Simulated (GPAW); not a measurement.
# Derivative discontinuity of the GLLB-SC gap of rock-salt MgO, estimated from a free-electron spread of the valence levels

A Kohn-Sham gap is a difference of two eigenvalues in one potential. The gap that matters for an MgO tunnel barrier is the cost of adding an electron to the crystal and taking one out elsewhere. The two differ by the jump of the exchange-correlation potential when an electron is added. The GLLB-SC potential contains an explicit model of this jump, simple enough to estimate by hand.

## From the response potential to the jump

In the electron gas the exchange potential is $-k_F/\pi$ in atomic units. The potential of the exchange hole supplies $-3k_F/2\pi$, which leaves a response part $k_F/2\pi$. GLLB models this part by the filled orbitals:

$$v_{resp}(\mathbf r)=\sum_i K\sqrt{\varepsilon_r-\varepsilon_i}\,\frac{|\psi_i(\mathbf r)|^2}{n(\mathbf r)},$$

with the reference level $\varepsilon_r$ at the top of the filled states. The electron gas fixes $K$. Averaged over the Fermi sphere,

$$\left\langle\sqrt{\varepsilon_F-\varepsilon}\right\rangle=\frac{3}{k_F^3}\int_0^{k_F}k^2\sqrt{\frac{k_F^2-k^2}{2}}\,dk=\frac{3\pi k_F}{16\sqrt2},\qquad K=\frac{8\sqrt2}{3\pi^2}.$$

In an insulator, a vanishingly small added charge moves $\varepsilon_r$ from the valence top to the conduction bottom, while orbitals and density stay as they were. To first order, the lowest empty state $\psi_c$ rises by the expectation value of the jump:

$$\Delta_x=K\sum_i w_i\left[\sqrt{E_g^{KS}+d_i}-\sqrt{d_i}\right],\qquad w_i=\int|\psi_c|^2\frac{|\psi_i|^2}{n}\,d^3r.$$

Here $d_i$ is the depth of level $i$ below the valence top. The weights add up to one, because the filled orbital densities add up to $n$.

Two approximations remove the orbitals. All weight is given to the outer valence states, in equal parts, and their depths are spread as in a free-electron band of width $W$, $g(d)\propto\sqrt{W-d}$. A slice from $aW$ to $bW$ then holds the share $(1-a)^{3/2}-(1-b)^{3/2}$.

The bracket equals $E_g^{KS}/(\sqrt{E_g^{KS}+d}+\sqrt d)$. It vanishes with the gap and is largest at $d=0$, so $\Delta_x$ cannot exceed $K\sqrt{E_g^{KS}}$.

## The numbers for MgO

The starting structure of one or more of the runs came from the Materials Project.

| quantity | symbol | value | unit | origin |
| --- | --- | --- | --- | --- |
| volume of the cell | $V$ | 18.44 | Å³ | from the cell |
| valence electrons in the cell: 1 Mg × 2 + 1 O × 6 | $N$ | 8 | – | counted from the periodic table |
| origin of the cell | $\text{cell}$ | relaxed in the database | – | structure |
| k-point mesh of the calculation | $\mathbf{k}$ | 8×8×8 | – | setting of the run |
| Kohn-Sham gap of the GLLB-SC potential on the mesh | $E_g^{KS}$ | 6.050 | eV | computed [1] |
| gap with PBE along the band path (direct) | $E_g^0$ | 4.886 | eV | computed [2] |
| cubic lattice constant of the cell used | $a$ | 4.194 | Å | from the cell |
| measured lattice constant (cubic lattice constant of substrate) | $a_{exp}$ | 4.2120 | Å | measured [3] |

[1] Computed: GPAW 26.7.0, DFT, GLLB-SC with its derivative discontinuity, plane waves, PAW.

[2] Computed: GPAW 26.7.0, DFT, PBE, plane waves, PAW.

[3] Measured: "Fully strained epitaxial Ti_{1-x}Mg_xN(001) layers" (2019, arXiv:1901.10525); XRD reciprocal space map, 113 reflection; commercial single-crystal MgO(001) substrate.

Constants: $\hbar^2/2m_0$ = 3.81 eV Å²; $e^2/4\pi\varepsilon_0$ = 14.4 eV Å; $E_h$ = 27.211 eV.

The valence-electron density is

$$n=\frac NV=\frac{8}{18.44\ \text{Å}^3}=0.4338\ \text{Å}^{-3}.$$

It fixes the free-electron plasma energy, a measure of the density that does not enter $\Delta_x$:

$$\hbar\omega_p=\sqrt{8\pi n\,\frac{e^2}{4\pi\varepsilon_0}\,\frac{\hbar^2}{2m_0}}=\sqrt{10.90\times14.4\times3.81}\ \text{eV}=24.46\ \text{eV}.$$

The width of the free-electron band is

$$W=\frac{\hbar^2}{2m_0}(3\pi^2n)^{2/3}=3.81\times(12.84)^{2/3}\ \text{eV}=20.9\ \text{eV}.$$

Since $K$ multiplies the root of an energy and yields an energy, its conversion from atomic units takes one factor $\sqrt{E_h}$:

$$K=\frac{8\sqrt2}{3\pi^2}\sqrt{27.211\ \text{eV}}=1.993\ \text{eV}^{1/2}.$$

The upper bound follows at once:

$$\Delta^{\max}=1.993\times\sqrt{6.050}\ \text{eV}=4.90\ \text{eV}.$$

For the estimate itself the band is cut into six slices, thinner near the top where the bracket varies fastest. The bracket is taken at the middle of each slice and multiplied by the share.

valence band cut into six slices of depth: share of the states, (1 − a)^{3/2} − (1 − b)^{3/2} for a slice from aW to bW, and the jump at its middle (from W and E_g):

| slice (a to b) | depth d (eV) | share | √(E_g + d) − √d | product |
| --- | --- | --- | --- | --- |
| 0 to 0.04 | 0.418 | 0.0594 | 1.90 | 0.113 |
| 0.04 to 0.12 | 1.67 | 0.115 | 1.49 | 0.171 |
| 0.12 to 0.25 | 3.87 | 0.176 | 1.18 | 0.208 |
| 0.25 to 0.45 | 7.31 | 0.242 | 0.951 | 0.230 |
| 0.45 to 0.7 | 12.0 | 0.244 | 0.784 | 0.191 |
| 0.7 to 1 | 17.8 | 0.164 | 0.665 | 0.109 |

The last column adds up to $1.02\ \text{eV}^{1/2}$. Midpoint values make this sum low by only about one per cent. Hence

$$\Delta_x=1.993\times1.02\ \text{eV}=2.03\ \text{eV},$$

$$E_g^{QP}=6.050+2.03=8.080\ \text{eV},\qquad \frac{\Delta_x}{E_g^{KS}}=\frac{2.03}{6.050}=0.336.$$

## Sensitivity

Differentiating the sum gives $\partial\Delta_x/\partial E_g^{KS}=K\langle 1/(2\sqrt{E_g^{KS}+d})\rangle$, about 0.3 here. An error of 1 eV in the Kohn-Sham gap therefore moves the discontinuity by some 0.3 eV. The PBE gap in the data belongs to another potential and is not a substitute input.

Near these values $\Delta_x$ grows roughly as $(E_g^{KS})^{0.8}$. Scaling all energies together scales $\Delta_x$ by their square root, so the dependence on the width is about $W^{-0.3}$. A moderate error in $W$ matters little.

## Comparison

| step | symbol | value | unit |
| --- | --- | --- | --- |
| valence-electron density | $n$ | 0.4338 | 1/Å³ |
| free-electron plasma energy | $\hbar\omega_p$ | 24.46 | eV |
| constant in eV^(1/2) | $K$ | 1.993 | eV^(1/2) |
| free-electron width of the valence band | $W$ | 20.9 | eV |
| bound | $\Delta^{\max}$ | 4.90 | eV |
| sum of the products | $\sum$ | 1.02 | eV^(1/2) |
| derivative discontinuity | $\Delta_x$ | 2.03 | eV |
| fundamental gap | $E_g^{QP}$ | 8.080 | eV |
| ratio to the Kohn-Sham gap | $\Delta_x/E_g^{KS}$ | 0.336 | – |

| quantity | estimate | reference | unit | estimate less reference |
| --- | --- | --- | --- | --- |
| discontinuity, against the program's value from the true orbitals | 2.03 | 2.35 (a) | eV | −0.320 (−13.6 %) |
| gap, against the program's sum | 8.080 | 8.405 (a) | eV | −0.32 (−3.9 %) |
| gap, against measurement (band gap, literature experiment) | 8.080 | 7.8 (b) | eV | +0.28 (+3.6 %) |

(a) Full calculation, as in [1].

(b) Measured: "Large Enhancements in Optical and Piezoelectric Properties in Ferroelectric Zn1-xMgxO Thin Films through Engineering Electronic and Ionic Anharmonicities" (2023, arXiv:2304.14532); Literature value quoted in passing; temperature and method not stated.

The program evaluates the same GLLB-SC expression with the true orbitals, so the first comparison tests the equal weights and the assumed spread, not the GLLB model. The estimate is low by 0.32 eV. The gap has the same absolute miss; its percentage is smaller only because both sums contain the same Kohn-Sham gap.

The spread of levels can account for this. In MgO six of the eight valence electrons occupy a mainly oxygen 2p band a few eV wide, and the other two lie well below in oxygen 2s states. The free-electron band puts only about 35 % of the states in its upper quarter. Moving some 40 % of the weight from brackets near 0.8 to brackets near 1.3 eV$^{1/2}$ raises the sum by about 0.2, and $\Delta_x$ by roughly 0.4 eV. This is an argued size, not a computed one. Overlap of the empty state with deeper shells, neglected here, acts the other way.

Against the measured gap the estimate is high by 0.28 eV. That reference is a literature value quoted in passing, without temperature or method. Three effects could each contribute to the excess:

- Zero-point motion, absent from the calculation, typically lowers the gap of a light polar oxide by a few tenths of an eV.
- The cell is 0.018 Å shorter along the cube edge than the measured one. For a direct gap at the zone centre this probably adds about 0.1 eV.
- Only the exchange part of the discontinuity is kept. Correlation would reduce it.

The estimate lies closer to experiment than the program's sum only because its low discontinuity offsets part of that sum's excess. It is not the better theory.

## Range of validity

For MgO the estimate puts the discontinuity at about 2 eV, one third of the Kohn-Sham gap. The formula applies to a bulk insulator with filled bands, and the free-electron closure is safest where the valence levels really are spread over a broad band.

- **Temperature:** thermal occupation is negligible while $k_BT$ is far below the gap. Lattice vibrations shift the gap much earlier and need an electron-phonon calculation.
- **Size:** in a small cluster an added electron changes the density appreciably. Charging energies and total-energy differences then take over.
- **Doping:** once carriers fill the conduction band, the reference level already lies there and this jump no longer applies. Screening by the carriers and band filling set the gap.
- **Coupling:** for partly filled, localised d or f shells, or carriers that trap themselves in a lattice distortion, a rigid shift of one empty band state is inadequate. Many-body or polaron methods are then needed.

Wall times in the study that this comes from, which may hold more runs than are used here (GPAW, MgO, 2 atoms, cutoff 600 eV), all on 8 MPI ranks of Intel Xeon Platinum 8259CL at 2.50GHz (Skylake/Cascade Lake), shared host:

| run | level | k-mesh | bands | screening cutoff | frequencies | wall time |
| --- | --- | --- | --- | --- | --- | --- |
| SCF | PBE | 10×10×10 | – | – | – | 9 s |
| bands | PBE | – | – | – | – | 7.5 s |
| states at fixed density | PBE | 8×8×8 | 284 | – | – | 8.4 s |
| G0W0 | PBE | 8×8×8 | 45 | 105 eV | plasmon pole | 75 s |
| G0W0 | PBE | 8×8×8 | 127 | 210 eV | plasmon pole | 3.8 min |
| SCF | GLLB-SC | 8×8×8 | – | – | – | 8 s |
| G0W0 | PBE | 8×8×8 | – | 350 eV | plasmon pole | 26 min |
| G0W0 | PBE | 8×8×8 | 127 | 210 eV | full frequency | 7.2 min |
| states at fixed density | PBE | 6×6×6 | 137 | – | – | 9.4 s |
| G0W0 | PBE | 6×6×6 | 127 | 210 eV | plasmon pole | 74 s |
| states at fixed density | PBE | 10×10×10 | 55 | – | – | 9.2 s |
| G0W0 | PBE | 10×10×10 | 45 | 105 eV | plasmon pole | 3.6 min |

Each time is that of one step. Some steps read the files of earlier runs, which need not all be listed here.
